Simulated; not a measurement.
# Ga_Zn (0) in a 72-atom cell of ZnO (P6_3mc), part 2 of 2

Wanted: the geometry of Ga_Zn at charge 0 in ZnO (P6_3mc), and the states that it brings. We take a cell of 72 host atoms with 1 Zn taken out and 1 Ga put in.

Plane-wave PAW DFT, r2SCAN; relaxation and single points of a defect supercell.

So far: The structure; Geometry, r2SCAN.

## 3. Single point

Level of this step: plane-wave PAW DFT, r2SCAN; single point of a neutral defect supercell on the structure relaxed with r2SCAN; PAW set soft_1.

Defect states can disperse in a cell of this size, so the energy is taken again at a 2×2×2 shifted mesh, on the relaxed structure. This run also reports how far each state near the gap is spread, and the spin density at the nuclei.

The sampling is now a 2×2×2 shifted mesh.

Input file q0_M1.point/input.yaml:

```yaml
crystal:
  checkpoint: "../q0_M1.relax.run"
  host: checkpoint
basis:
  ecutwfc: 500
  xc_grid: 2
hamiltonian:
  xc: r2scan
  pseudopotentials: { kind: paw, paw: { folder: soft_1 } }
kpoints:
  mp_grid: { grid: [2, 2, 2], shift: [0.5, 0.5, 0.5] }
magnetization:
  spin_polarized: true
  initial_magnetization: 1
  spin_locking: { lock_magnetization: hard }
scf:
  occupations: { method: fermi_dirac, width: 0.01 }
  max_iter: 80
output:
  forces: true
  eigenvalues: true
  charged_corrections:
    epsilon: [5.3, 5.3, 5.34]
    static_epsilon: [10.07, 10.07, 10.93]
    defect_position: [0.444444, 0.555556, 0.500209]
  eigenstates: { localisation: true }
  populations: true
  efg: {}
checkpoint:
  read: "../q0_M1.relax.run"
  write: "../q0_M1.point.run"
  compress: false
  write_wavefunctions: false
  write_every: 100000
```

Launch:

```bash
dft run input.yaml --threads 4 --pin off --max-ram 15073MiB --backend cpu --events-out ev --progress --plain --runs-dir out
```

Numbers of over 12 decimals in the logs are rounded to 6 here.

What it wrote:

```text
[...]
crystal.checkpoint: the structure is that of <dir>, a `relax` run, at its step 5: its result, under r2scan at a charge of 0 e; 72 atoms read, 0 with a starting moment; crystal.structure_sha256 for this input is
[...]
Crystal: 72 atoms, lattice volume = 850.248 Å³
Basis set: ecut = 500 eV, 21561 PW (Γ), exchange–correlation on 144×144×160 points (8 copies of the dense FFT grid, shifted against one another)
Bands: 397, of which v1, the nominal top of the filled ones, is band 325 counted from 1 (324 counted from 0)
Symmetry: 1 space group operations
[...]
k-points: 4 of 8 (time reversal used)
[...]
Stability of the state it starts from, as read at its close in the collinear treatment: not read, because the mixer in use, unlike msr1, does not test its closes by its own steps (another_mixer); its run was given moments
Starting moments: Σ|m| = 1 μB on 72 of 72 sites; this step starts from the density that it was given
[...]
SCF iter   9: F=-140682.279661 eV  HF=-140682.279661 eV  |F-HF|=4.95e-9  |Δ(HF+E_count)|=   1.75e-8  Δρ=1.36e-6 (↑1.35e-6 ↓1.36e-6)  dr2=3.77e-8  dr2_τ=4.93e-10  dr2_m=4.04e-10  M=1.000 μB ∫|m|=1.027 μB  ethr=1.34e-11  ⟨swp⟩=3.0  Hψ=6980  notcnv=0
SCF 1 converged in 9 iterations: F = -140682.279661 eV  dr2 = 3.77e-8
[...]
this state was not tested for a lower state beside it, because the mixer in use, unlike msr1, does not test its closes by its own steps (another_mixer; see scf.mixing.algorithm and scf.lower_state_search)
SCF converged after 9 iterations
Magnetization: 1.0000 μB (325.0000 up, 324.0000 down)
Absolute magnetization: 1.0369 μB (∫|ρ↑−ρ↓|, with the PAW one-centre terms)
[...]
Per-site moments (μB) at R_I (Å): [(0.00175501, 0.809966), (0.00186453, 0.811747), (0.010445, 0.808822), [... 69 left out ...]
Free energy (F): -140682.279661 eV
[...]
Internal energy: -140682.279661 eV  (E = F + TS)
E sigma→0 (E₀):  -140682.279661 eV
Fermi energy:    9.200943 (↑ 9.860346, ↓ 7.906080) eV
[...]
--- Forces (eV/Å), atoms counted from 1 ---
  atom   1  Zn    -0.01199605     0.00193077     0.00693366
  atom   2  Zn     0.00642869    -0.00902722     0.00664044
  [... 6 atoms left out ...]
  atom   9  Zn    -0.01110504     0.00049256     0.00373889
  [... 1 atom left out ...]
  atom  11  O      0.00993603     0.01358748     0.00125331
  [... 1 atom left out ...]
  atom  13  Zn    -0.01716564    -0.00103963     0.00909606
  [... 21 atoms left out ...]
  atom  35  O     -0.02611962     0.01629252    -0.00017681
  atom  36  O      0.00717531    -0.00416399    -0.00192383
  atom  37  Zn    -0.00232195     0.00348651     0.00711304
  atom  38  Ga     0.00527670    -0.00103300     0.00861074
  [... 1 atom left out ...]
  atom  40  O      0.00907044    -0.00462236    -0.02722685
  [... 2 atoms left out ...]
  atom  43  O     -0.00511921    -0.01769543     0.00172726
  [... 1 atom left out ...]
  atom  45  Zn    -0.00640183     0.01226644     0.01052674
  [... 27 atoms left out ...]
  max |Σ_I F_I| component: 6.50e-3 eV/Å
--- PAW observables at the nuclei: V_zz in 10²¹ V/m², potentials from the cell's mean, atoms counted from 1 ---
  [... 16 lines on atoms farther from the defect left out ...]
  atom   9  Zn V_zz =    +3.544012   η = 0.1178   by run symmetry: allowed
            electrostatic potential = -3945.726002 V   contact ρ = 169866.204227 e/Å³   contact ρ_s (e/Å³): all electrons +0.742918, valence +0.744572
  [... 2 lines on atoms farther from the defect left out ...]
  atom  11  O  V_zz =    +3.562857   η = 0.1169   by run symmetry: allowed
[...]
atom  13  Zn V_zz =    +2.593287   η = 0.1644   by run symmetry: allowed
[...]
atom  35  O  V_zz =    +3.642496   η = 0.0959   by run symmetry: allowed
[...]
atom  36  O  V_zz =    +0.081817   η = 0.7060   by run symmetry: allowed
[...]
atom  37  Zn V_zz =    +2.720657   η = 0.1812   by run symmetry: allowed
[...]
atom  38  Ga V_zz =    +0.533658   η = 0.1632   by run symmetry: allowed
[...]
atom  40  O  V_zz =    +3.403396   η = 0.0215   by run symmetry: allowed
[...]
atom  43  O  V_zz =    +3.568687   η = 0.1176   by run symmetry: allowed
[...]
atom  45  Zn V_zz =    +2.610379   η = 0.1703   by run symmetry: allowed
[...]
--- Band table (eV; the first three rows and the last of 8) ---
[...]
[... further k-points left out ...]
--- Löwdin populations: 72 sites ---
  site symbol       q [e]    m [muB]
     0     Zn     10.5296     0.0144
     1     Zn     10.5320     0.0142
  [... 6 atoms left out ...]
     8     Zn     10.5273     0.0177
  [... 1 atom left out ...]
    10      O      7.0974     0.0115
  [... 1 atom left out ...]
    12     Zn     10.5278     0.0178
  [... 21 atoms left out ...]
    34      O      7.0978     0.0115
    35      O      7.3117     0.0110
    36     Zn     10.5281     0.0182
    37     Ga     12.0951     0.0256
  [... 1 atom left out ...]
    39      O      7.1003     0.0111
  [... 2 atoms left out ...]
    42      O      7.0975     0.0115
  [... 1 atom left out ...]
    44     Zn     10.5278     0.0178
  [... 27 atoms left out ...]
  spilling = 0.008936 (of n_electrons = 649.000000)
```

It took 6.3 min on 4 threads of Arm Neoverse V2, shared host; peak memory 8.3 GiB.

In the SCF lines HF is the Harris–Foulkes energy and dr2 the Hartree energy of the density residual, in eV; the loop may stop once dr2 is under the threshold and the program's other checks hold. Hψ counts applications of the Hamiltonian.

Under r2SCAN at a 2×2×2 shifted mesh the largest force component on this structure is 0.03 eV/Å.

From eigenstates.tsv, first k-point; energies on the run's zero. The participation number counts the atoms that a state is spread over, of 72; bands count from 0.

| spin | band | energy (eV) | occupation | participation | largest share on | share |
| --- | --- | --- | --- | --- | --- | --- |
| down | 318 | 6.478 | 1.00 | 50.7 | O4 | 0.05 |
| down | 319 | 6.529 | 1.00 | 51.9 | O47 | 0.04 |
| down | 320 | 6.538 | 1.00 | 46.4 | O63 | 0.04 |
| down | 321 | 6.559 | 1.00 | 50.6 | O39 | 0.05 |
| down | 322 | 6.681 | 1.00 | 55.6 | O20 | 0.03 |
| down | 323 | 6.766 | 1.00 | 52.1 | O55 | 0.04 |
| down | 324 | 9.520 | 0.00 | 70.6 | O35 | 0.02 |
| down | 325 | 10.372 | 0.00 | 57.5 | Ga38 | 0.03 |
| down | 326 | 10.440 | 0.00 | 59.2 | O59 | 0.02 |
| down | 327 | 10.690 | 0.00 | 69.8 | O39 | 0.02 |
| down | 328 | 11.301 | 0.00 | 55.9 | O55 | 0.03 |
| up | 319 | 6.511 | 1.00 | 51.8 | O47 | 0.04 |
| up | 320 | 6.521 | 1.00 | 46.0 | O63 | 0.04 |
| up | 321 | 6.541 | 1.00 | 50.6 | O39 | 0.05 |
| up | 322 | 6.663 | 1.00 | 55.6 | O20 | 0.03 |
| up | 323 | 6.749 | 1.00 | 52.1 | O55 | 0.04 |
| up | 324 | 9.477 | 1.00 | 70.5 | O35 | 0.02 |
| up | 325 | 10.329 | 0.00 | 57.4 | Ga38 | 0.03 |
| up | 326 | 10.400 | 0.00 | 59.2 | O59 | 0.02 |
| up | 327 | 10.649 | 0.00 | 69.6 | O39 | 0.02 |
| up | 328 | 11.260 | 0.00 | 55.9 | O55 | 0.03 |
| up | 329 | 11.326 | 0.00 | 57.3 | O23 | 0.03 |

Löwdin populations of the atoms near the centre, and their excess over far atoms of the same element, which can also hold differences between inequivalent host sites (the log counts sites from 0):

```csv
atom,distance from the centre (Å),electrons,excess
Ga38,0.00,12.095,-
O11,1.87,7.097,-0.220
O43,1.87,7.097,-0.220
O35,1.87,7.098,-0.219
O40,1.88,7.100,-0.217
O36,3.22,7.312,-0.005
Zn13,3.22,10.528,-0.004
Zn9,3.23,10.527,-0.005
```

The atoms' spheres hold 0.44 of the 1 μB, none over 0.02 μB.

Contact couplings A = (2/3) μ0 ge μB gN μN ρs / (2S h), for each element's most abundant magnetic isotope:

```csv
atom,isotope,distance from the centre (Å),contact spin density (e/Å³),A (MHz)
Ga38,69Ga,0.00,1.48,236.5
O35,17O,1.87,0.609,-54.7
O43,17O,1.87,0.588,-52.8
O11,17O,1.87,0.587,-52.8
O40,17O,1.88,0.575,-51.6
O27,17O,4.98,0.491,-44.1
O59,17O,4.98,0.490,-44.1
O51,17O,4.98,0.473,-42.5
O36,17O,3.22,0.452,-40.6
O19,17O,3.78,0.446,-40.1
```

From the caveats of place-levels on the r2SCAN run of this state at a 2×2×2 shifted mesh, each cut to its opening words:

- charge 0 (1 μB): a band-filling correction moves a carrier to the host's band edge, which changes its energy by -0.792 eV
- charge 0 (1 μB): its moments are held at its close (magnetization.spin_locking), by a field of 0.276 eV a Bohr magneton, and its energy and levels are of the state that this [...]
- charge 0 (1 μB): flagged: stability check not made

## 4. Results

- charge: 0
- total moment: 1.00 μB, locked in the input
- energy gained in the first finished relaxation of this state as set up: 1.26 eV, from the randomly displaced start
- largest displacement from the ideal sites: 0.10 Å
- neighbours of Ga38: O 1.87, O 1.87, O 1.87, O 1.88, O 3.22, Zn 3.23, Zn 3.23, Zn 3.23, Zn 3.23, Zn 3.23, Zn 3.23, Zn 3.25, Zn 3.25, Zn 3.26 Å
- move of Ga38 off its site: 0.00 Å
- states at the filling edge: highest filled above lowest empty

**Reading.** At charge 0 the cell relaxes by 1.26 eV from its start (a figure that depends in part on that start) in its first finished relaxation; after the last one (r2SCAN) atoms stand up to 0.10 Å from the ideal sites. place-levels (r2SCAN) holds charge 0 at 1 μB, and puts (+1/0) at 1.26 eV (with band filling) and (0/−1) at 1.26 eV (with band filling) above the valence top, with a gap of 1.23 eV. The energy fell by 1.263 eV from the randomly displaced start; against the sites as typed, O40 ends farthest off, by 0.10 Å, once the mean shift is taken out. Under r2SCAN at a 2×2×2 shifted mesh, the highest filled level lies above the lowest empty one, over k-points or spin channels, under a smearing of 0.01 eV. Under r2SCAN at a 2×2×2 shifted mesh, the place-levels run that reads this state adds a band-filling term of -0.79 eV, which it does where it finds carriers beyond a band edge of the host. Under r2SCAN the spin or a carrier reads as spread out; as far as it is, those hyperfine couplings shrink as the cell grows and aren't those of a centre alone. Keep in mind: r2SCAN makes the gap too small and tends to spread out bound carriers.

[Logs are printed without paths, hosts, clocks, repeated set-up lines and the standing remarks that a program may print on its own settings, such as how far it seeks lower states.]

[Hosts, paths, dates, database ids (printed as entryN), source tags and the programs' standing remarks are cut or masked in the printed files.]

[A defect's name tells the site on which it was built; relaxed atoms can leave that site.]

[For some hosts the program warned that the k-mesh of the response run may be too coarse for force constants and the static dielectric constant; such warnings are not shown here.]
